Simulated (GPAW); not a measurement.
# Miller's rule for second-harmonic generation in GaP: χ⁽²⁾ at a near-infrared pump and the coherence length

## What I want to check

A frequency doubler in zinc-blende GaP needs two numbers at the pump it will actually see: the strength of the non-linear response, and the thickness over which the harmonic builds up before it starts to fall. I have a computed $\chi^{(2)}_{xyz}$ at very low photon energy and want to carry it to the pump by hand, using only the linear dielectric function. A sum over states at the pump then serves as the check.

| quantity | symbol | value | unit | origin |
| --- | --- | --- | --- | --- |
| k-point mesh, second-harmonic calculation | $\mathbf{k}$ | 10×10×10 | – | setting of the run |
| k-point mesh, linear response | $\mathbf{k}'$ | 16×16×16 | – | setting of the run |
| broadening in the second-harmonic sum | $\eta$ | 0.1 | eV | setting of the run |
| bands in that sum | $N_b$ | 14 | – | setting of the run |
| origin of the cell | $\text{cell}$ | measured (diffraction) | – | structure |
| least direct gap on the mesh | $E_g^{dir}$ | 2.019 | eV | computed [1] |
| low pump photon energy | $E_0$ | 0.0500 | eV | computed [2] |
| χ⁽²⁾_xyz there | $\chi^{(2)}(E_0)$ | −112.1 | pm/V | computed [2] |
| pump photon energy | $E$ | 0.4963 | eV | chosen condition |
| ε₁ at 2E₀, without local fields | $\varepsilon_{}(2E₀)$ | 10.18 | – | computed [3] |
| ε₁ at E₀, without local fields | $\varepsilon_{}(E₀)$ | 10.17 | – | computed [3] |
| ε₁ at 2E, without local fields | $\varepsilon_{}(2E)$ | 10.71 | – | computed [3] |
| ε₁ at E, without local fields | $\varepsilon_{}(E)$ | 10.30 | – | computed [3] |

[1] Computed: GPAW 26.7.0, DFT, RPBE, plane-wave PAW (GPAW data sets), scalar-relativistic, bands on a dense mesh at fixed density.

[2] Computed: GPAW 26.7.0, DFT, RPBE, plane-wave PAW (GPAW data sets), scalar-relativistic, independent-particle second-harmonic generation.

[3] Computed: GPAW 26.7.0, DFT, RPBE, plane-wave PAW (GPAW data sets), scalar-relativistic, linear-response TDDFT, optical limit.

Constants: $hc$ = 1239.8 eV nm.

The low photon energy $E_0$ stands for the electronic low-frequency limit. In a real crystal it would lie near the optical phonons, whose contribution is absent from these values.

## One oscillator, second order

I write $F$ for the field, since $E$ is the photon energy, and start from an electron in a slightly lopsided well:

$$\ddot x+\omega_0^2x+ax^2=-\frac{eF}{m}$$

Damping is dropped because both the pump and its harmonic lie below the gap. The anharmonic term is taken as small, so I solve in powers of the field. With $F=\tfrac12\mathcal F e^{-i\omega t}+\text{c.c.}$, the same convention for $x$, and $D(\omega)=\omega_0^2-\omega^2$, the amplitudes are

$$x^{(1)}(\omega)=-\frac{e\mathcal F}{mD(\omega)},\qquad x^{(2)}(2\omega)=-\frac{a e^2\mathcal F^2}{2m^2D(2\omega)D(\omega)^2}$$

For $N$ oscillators per volume the polarisation is $-Nex$. With $P(2\omega)=\varepsilon_0 d\,\mathcal F^2$ and $d=\chi^{(2)}/2$,

$$\chi^{(1)}(\omega)=\frac{Ne^2}{\varepsilon_0mD(\omega)},\qquad \chi^{(2)}=\Delta\,\chi^{(1)}(2\omega)\,\chi^{(1)}(\omega)^2,\qquad \Delta=\frac{\varepsilon_0^2ma}{N^2e^3}$$

All the frequency dependence sits in the linear factors. In GaP the symmetry allows only a cubic term $xyz$ in the potential, so the force along $x$ goes as $yz$. The denominators stay the same and only the constant in $\Delta$ changes. The crystal is cubic, so one $\varepsilon$ serves all three axes.

The severe approximation is to replace the whole band structure by a single $\omega_0$.

## Fixing Δ at low energy

With $\chi^{(1)}=\varepsilon-1$, the product of the three linear factors is

$$P_0=(10.18-1)(10.17-1)^2=771.9$$

$$\Delta=\frac{\chi^{(2)}(E_0)}{P_0}=\frac{-112.1\ \text{pm/V}}{771.9}=-0.1452\ \text{pm/V}$$

This step puts the absolute size in by hand. Only the growth from here on is a prediction. The minus sign belongs to the choice of axes and of the sublattice at the origin.

## Moving to the pump

$$P=(10.71-1)(10.30-1)^2=839.8$$

$$\chi^{(2)}(E)=\Delta P=(-0.1452\ \text{pm/V})\times839.8=-121.9\ \text{pm/V}$$

$$\frac{P}{P_0}=\frac{839.8}{771.9}=1.088$$

$$d=\frac{-121.9\ \text{pm/V}}{2}=-61.0\ \text{pm/V}$$

As a limiting case, I expand the oscillator denominators for small $\omega$:

$$\frac{\chi^{(2)}(\omega)}{\chi^{(2)}(0)}\approx1+\frac{4\omega^2}{\omega_0^2}+\frac{2\omega^2}{\omega_0^2}=1+\frac{6\omega^2}{\omega_0^2}$$

The harmonic should supply two thirds of the growth. The data agree: its factor rises by about six per cent, the two pump factors together by about three.

## How far the harmonic stays in step

The harmonic has wavelength $\lambda/2$ in vacuum, so it slips against its source by

$$\Delta k=k_{2\omega}-2k_\omega=\frac{4\pi}{\lambda}(n_{2\omega}-n_\omega)$$

With a weakly depleted pump its intensity goes as $\sin^2(\Delta k\,L/2)$ and first peaks at $L=l_c=\pi/\Delta k$. I take $n=\sqrt{\varepsilon}$, neglecting absorption.

$$\lambda=\frac{hc}{E}=\frac{1239.8\ \text{eV nm}}{0.4963\ \text{eV}}=2498\ \text{nm}$$

$$n_{2\omega}=\sqrt{10.71}=3.273,\qquad n_\omega=\sqrt{10.30}=3.209$$

$$l_c=\frac{\lambda}{4|n_{2\omega}-n_\omega|}=\frac{2498\ \text{nm}}{4\times0.06400}=9.8\ \mu\text{m}$$

The polarisations need a remark. Pump fields along $y$ and $z$ only would mean a beam along $x$, and the polarisation they drive along $x$ would then be longitudinal and send no harmonic forward. A beam along $[110]$ with its field along $[1\bar10]$ does work: it has both $x$ and $y$ components and drives a transverse polarisation along $z$ through the equal element $\chi^{(2)}_{zxy}$. The index is isotropic, so $l_c$ is the same. For that same reason birefringence cannot remove the mismatch. Reversing the crystal orientation every $l_c$, a period of about 20 µm, gives first-order quasi-phase matching.

## Against the sum over states

| quantity | model | reference value | unit | model less reference |
| --- | --- | --- | --- | --- |
| χ⁽²⁾ at the pump, against the sum over states at that frequency | −121.9 | −128.0 (a) | pm/V | +6.1 (+4.8 %) |
| enhancement over the low-frequency value | 1.088 | 1.141 (a) | – | −0.053 (−4.6 %) |

(a) Full calculation, as in [2].

The two rows are one test, because the low-frequency value is common to both sides. The rule's $\chi^{(2)}$ is about 5 per cent too small in magnitude, which flatters it, since most of that value was put in through $\Delta$. Of the growth itself, about 9 per cent is predicted against about 14 per cent in the sum, so the rule catches only about three fifths.

The direction of the miss can be argued. The non-linear sum has more energy denominators than the linear one, including two-photon ones, and so gives more weight to the lowest transitions. The harmonic photon already has about half the energy of the computed direct gap. By the expansion above, growth goes as $1/\omega_0^2$; the larger growth corresponds to an effective oscillator about a fifth lower in energy than the one the linear response sees. One $\omega_0$ cannot serve both.

The reference is a calculation too, with independent particles on RPBE bands. Its gap is too small, which makes both $\chi^{(2)}$ and its dispersion too large. The agreement therefore tests Miller's rule within that band structure, and leaves the real crystal's value open. The rule is not to be trusted with $2E$ near the direct gap, where the lowest transitions and damping matter and one undamped oscillator no longer describes the response. GaP's indirect gap lies lower and brings weak phonon-assisted absorption before that.

## What limits the numbers

For $\chi^{(2)}$ at the pump, the limiting input is the low-frequency value, which converges slowly with the $\mathbf k$ mesh. The result is proportional to it: a tenth more there gives a tenth more at the pump, with the predicted enhancement unchanged.

For the coherence length it is the difference of the indices, since $l_c\propto1/|n_{2\omega}-n_\omega|$. Because $\delta n=\delta\varepsilon/2n$, a shift of 0.01 in just one of the two $\varepsilon$ moves $l_c$ by about two per cent, so two figures are the most I can claim even within this band structure. A wider, more realistic gap would weaken the electronic dispersion and lengthen $l_c$. The lattice would shorten it somewhat, because above the phonon frequencies it lowers the pump index more than the harmonic index.

Measured cost of this study's runs, whether or not they are used above (GPAW, RPBE, GaP, 2 atoms, cutoff 500 eV), on shared hosts:

| run | k-mesh | local-field cutoff | hardware | wall time |
| --- | --- | --- | --- | --- |
| SCF | 7×7×7 | – | 1 thread of Arm Neoverse V2 | 3.1 s |
| SCF | 7×7×7 | – | 1 thread of AMD EPYC 9R45 (Zen 5) | 2.2 s |
| states at fixed density | 16×16×16 | – | 1 thread of Arm Neoverse V2 | 31 s |
| dielectric function | 16×16×16 | 50 eV | 1 thread of Arm Neoverse V2 | 4.7 s |
| states and momentum matrix elements | 10×10×10 | – | 1 thread of AMD EPYC 9R45 (Zen 5) | 39 s |
| second-harmonic response | 10×10×10 | – | 1 thread of AMD EPYC 9R45 (Zen 5) | 5.3 s |

Each time is that of one step. Some steps read the files of earlier runs, which need not all be listed here.

[Starting structures of one or more of these runs were taken from the Crystallography Open Database.]
